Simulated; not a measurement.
# Optical dielectric constant of rutile TiO₂ against volume, and the pressure coefficient of its refractive index

## Problem

Rutile is used in prisms and polarisers for its high refractive index and strong birefringence. When such a crystal is squeezed, two effects compete: more electrons per unit volume raise the index, while stiffer binding of those electrons lowers it. The question is which effect wins, and by how much.

The quantity studied is the optical dielectric constant $\varepsilon_\infty$, the response of the electrons with the nuclei held still. The static constant of rutile, dominated by a soft polar phonon, is a different matter. The data are PBE calculations at three volumes around rest, on cells relaxed with the symmetry of rutile kept, and $\varepsilon_\infty$ is averaged over the three principal directions. At all three volumes PBE makes this structure unstable against a polar displacement of the atoms, unlike the real crystal. The values therefore describe electrons around nuclei held in the ideal rutile positions, not around a minimum of the PBE energy. The series holds further volumes, which are left out of the fit. The starting structure came from the Crystallography Open Database. A further run, at the volume ratio $V^*/V_0$, is withheld as a test.

| quantity | symbol | value | unit | origin |
| --- | --- | --- | --- | --- |
| volume ratio of the withheld run | $V^*/V_0$ | 0.94 | – | imposed in the run |

Rows near rest, mean of the three principal values (computed: unnamed code, plane waves and PAW, PBE, linear response at the zone centre, on cells relaxed at the same level):

| V/V₀ | ln(V/V₀) | P (GPa) | ε∞ | ln(ε∞ − 1) | gap on the mesh (eV) |
| --- | --- | --- | --- | --- | --- |
| 0.980 | −0.02020 | 4.337 | 7.8326 | 1.92171 | 1.875 |
| 1.000 | 0.00000 | 0.005 | 7.8491 | 1.92412 | 1.864 |
| 1.020 | 0.01980 | −3.785 | 7.8548 | 1.92495 | 1.862 |

1. Find the exponent $n=\mathrm d\ln(\varepsilon_\infty-1)/\mathrm d\ln V$ at rest, and from it the change of refractive index with pressure.
2. What exponent follows if each cell keeps a fixed polarisability, and how must the polarisability vary to reproduce the rows?
3. How must the mean gap of a single-gap model vary with volume? Compare this with an inverse-square law in the bond length and with the fundamental gap.
4. Predict $\varepsilon_\infty$ at $V^*$ from the fitted exponent, from fixed polarisability and from the inverse-square law, and test the predictions.

## The exponent and the refractive index

The central difference between the outer rows gives

$$n=\frac{1.92495-1.92171}{0.01980-(-0.02020)}=0.0810 .$$

Across these rows the computed $\varepsilon_\infty$ therefore rises slightly on expansion and falls on compression. The rise does not go on: in a run stretched further than the last row, the average has dropped back to about its value at rest. The exponent is a slope at rest, not a law for large expansions. The same two rows give the bulk modulus:

$$B_0=-\frac{\mathrm dP}{\mathrm d\ln V}=-\frac{-3.785-4.337}{0.01980-(-0.02020)}=203.0\ \text{GPa}.$$

Let $n_r=\sqrt{\varepsilon_\infty}$ be the index that belongs to the averaged dielectric constant. A small change then obeys $2n_r\,\mathrm dn_r=\mathrm d\varepsilon_\infty=n(\varepsilon_\infty-1)\,\mathrm d\ln V$. Putting $\mathrm d\ln V=-\mathrm dP/B_0$ gives

$$\frac{\mathrm dn_r}{\mathrm dP}=-\frac{n(\varepsilon_\infty-1)}{2\sqrt{\varepsilon_\infty}\,B_0}
=-\frac{0.0810\times(7.8491-1)}{2\sqrt{7.8491}\times203.0\ \text{GPa}}
=-4.88\times10^{-4}\ \text{GPa}^{-1}.$$

This belongs to the root of the averaged $\varepsilon_\infty$ and to wavelengths long compared with the absorption edge. The plain average of the three principal indices also falls under pressure in the full calculation, but more slowly. Either average hides a contrast: in the full calculation, pressure raises the ordinary index (field across the tetragonal axis) and lowers the extraordinary one (field along it). Visible light also feels the shift of the edge through dispersion.

## Fixed polarisability

In the Clausius-Mossotti picture each cell is a point dipole of polarisability $\alpha$, driven by the applied field plus the Lorentz field of its surroundings. In Gaussian units,

$$\frac{\varepsilon_\infty-1}{\varepsilon_\infty+2}=\frac{4\pi\alpha}{3V}.$$

The logarithmic derivative of the left side is $3/(\varepsilon_\infty+2)$ times that of $\varepsilon_\infty-1$, so

$$n=\frac{\varepsilon_\infty+2}{3}\left(\frac{\mathrm d\ln\alpha}{\mathrm d\ln V}-1\right).$$

For constant $\alpha$,

$$n_{CM}=-\frac{7.8491+2}{3}=-3.28 .$$

The sign is wrong, because with $\alpha$ held fixed only the density changes. The size is far too large, because the local field amplifies the effect of density. The rows require instead

$$\frac{\mathrm d\ln\alpha}{\mathrm d\ln V}=1+\frac{3\times0.0810}{7.8491+2}=1.02 .$$

An exponent of exactly one would leave $\varepsilon_\infty$ unchanged. The polarisability grows almost in step with the cell, as expected for electrons shared between overlapping titanium and oxygen orbitals. A fixed $\alpha$ suits molecules or closed shells that do not overlap.

## A single mean gap

If all valence electrons respond as oscillators of energy $\bar E$, then $\varepsilon_\infty-1\approx(\hbar\omega_p/\bar E)^2$. At a fixed number of electrons $\omega_p^2\propto1/V$, hence

$$n=-1-2\,\frac{\mathrm d\ln\bar E}{\mathrm d\ln V},\qquad
\frac{\mathrm d\ln\bar E}{\mathrm d\ln V}=-\frac{0.0810+1}{2}=-0.540 .$$

This restates $n$ and is not an independent test. It shows where the balance lies: at $-1/2$ the thinning of the electrons and the closing of the gap cancel. The rows put rutile just beyond that point, by a margin that stands only if their errors largely cancel.

Hopping integrals that scale as $d^{-2}$, with all bond lengths $d\propto V^{1/3}$, give $\bar E\propto V^{-2/3}$ and $n=1/3$. The mean gap implied by the rows closes more slowly. It stands for an average over directions that behave differently: in the full calculation, the response along the tetragonal axis grows on expansion faster than the inverse-square law allows, while the response across the axis falls. No single scaling of the gap describes both.

The fundamental gap cannot stand in for $\bar E$. Its exponent is

$$\frac{\mathrm d\ln E_g}{\mathrm d\ln V}=\frac{\ln(1.862/1.875)}{0.01980-(-0.02020)}=-0.17,$$

which is on the wrong side of $-1/2$ and would reverse the sign of $n$. The dielectric constant is set by strong transitions across the whole zone, not by the band edge.

## Prediction at the withheld volume

The fitted power law gives

$$\varepsilon^*_{\rm fit}=1+(7.8491-1)\times0.9400^{0.0810}=7.815,$$

a change from rest of $7.815-7.8491=-0.0341$.

For fixed polarisability, the Clausius-Mossotti ratio rises to

$$y=\frac{7.8491-1}{(7.8491+2)\times0.9400}=0.7398,$$

$$\varepsilon^*_{CM}=\frac{1+2y}{1-y}=\frac{1+2\times0.7398}{1-0.7398}=9.530,$$

a change of $9.530-7.8491=+1.68$.

The inverse-square law gives

$$\varepsilon^*_{d^{-2}}=1+(7.8491-1)\times0.9400^{1/3}=7.709,$$

a change of $7.709-7.8491=-0.140$.

| quantity | model | reference value | unit | model less reference |
| --- | --- | --- | --- | --- |
| ε∞ at V/V₀ = 0.94, fitted power law | 7.815 | 7.782 (a) | – | +0.033 (+0.4 %) |
| ε∞ at V/V₀ = 0.94, fixed polarisability | 9.530 | 7.782 (a) | – | +1.75 (+22 %) |
| ε∞ at V/V₀ = 0.94, mean gap ∝ d⁻² | 7.709 | 7.782 (a) | – | −0.073 (−0.9 %) |
| change of ε∞ from rest, fitted power law | −0.0341 | −0.0676 (a) | – | +0.0335 |

(a) Full calculation of the withheld run: unnamed code, plane waves and PAW, PBE, linear response at the zone centre, on cells relaxed at the same level.

The reference is a PBE linear-response calculation of the same kind as the rows, so the test concerns the volume laws and not the accuracy of PBE for the real crystal. At $V^*$ the polar instability of the rows is gone. The nuclei are held in the rutile positions at every volume, so the values of $\varepsilon_\infty$ can still be compared.

The small percentage errors flatter two of the laws, since $\varepsilon_\infty$ hardly moves at all. Judged by the change from rest, the fitted law finds only half of the effect. The inverse-square law finds about twice the effect, and misses by slightly more than the assumption of no change would; its merit is the sign.

The shortfall of the fitted law can be traced to a drift of the exponent. Taken separately, the two intervals in the rows have slopes of about 0.12 on the compressed side and 0.04 on the expanded side. The withheld run needs an average slope of about 0.16 between rest and $V^*$, which continues this trend. In the single-gap picture, that doubling of $n$ requires the exponent of $\bar E$ to shift by only about 0.04. The two separate slopes are delicate: each rests on a difference smaller than the estimated error of $\varepsilon_\infty$, and the rest row used a denser mesh for the field response than the outer rows. The drift itself has wider support, since a run between $V^*$ and the compressed row and another beyond the expanded row both follow it.

## What limits the accuracy

The limiting input is the difference of $\ln(\varepsilon_\infty-1)$ between the outer rows. The pressure coefficient is proportional to $n$, and $n$ is this small difference divided by 0.04. An error of 0.001 in the difference, or 0.1 % in the ratio of the two susceptibilities, shifts $n$ and $\mathrm dn_r/\mathrm dP$ by about 30 %. An error factor common to both rows cancels; one that varies with volume does not. This matters here, because the error that the calculation itself estimates for $\varepsilon_\infty$ in each row is larger than the whole difference $7.8548-7.8326=0.0222$ behind $n$. The smooth course of the values with volume suggests that most of this error is shared, but does not prove it. Without that cancellation, neither the size nor the sign of $n$ at rest is secure. The fall of 0.0676 between rest and $V^*$ is more than twice the error estimated for any row, and so is better founded. By comparison, the bulk modulus enters as $1/B_0$, and a doubt of 10 %, not unusual for PBE in an oxide, changes the coefficient by only about 10 %.

For the real crystal there are two concerns. One is the polar instability that PBE gives to the rutile structure near rest, which shows that the functional does not describe this lattice faithfully. The other is the near-cancellation. If PBE misjudged the volume exponent of the mean gap by 0.04, $n$ could vanish or double. The calculation thus supports a weak dependence of the average on volume more firmly than it supports the sign. Within PBE, and for nuclei held in the rutile positions, the answer to the opening question is that the stiffer binding narrowly wins in the directional average on compression to $V^*$: the index $\sqrt{\varepsilon_\infty}$ falls. Near rest the rows give a fall of about 0.0005 per GPa, a figure that depends on their errors cancelling. For the separate rays the answer differs and is firmer: the extraordinary index falls while the ordinary index rises, and across the rows both dielectric constants change by more than their estimated errors.

Measured cost of this study's runs, whether or not they are used above (PBE, TiO2, 6 atoms, cutoff 420 eV), all on 4 threads of AMD EPYC 9R45 (Zen 5), shared host:

| run | k-mesh | runs | wall time |
| --- | --- | --- | --- |
| cell relaxation | 6×6×10 | 1 | 4.4 s |
| cell relaxation | 8×8×12 | 10 | 2 to 7.7 s each |
| DFPT phonons and Raman tensors | 8×8×12 | 1 | 2.6 min |
| DFPT phonons | 8×8×12 | 9 | 51 to 55 s each |
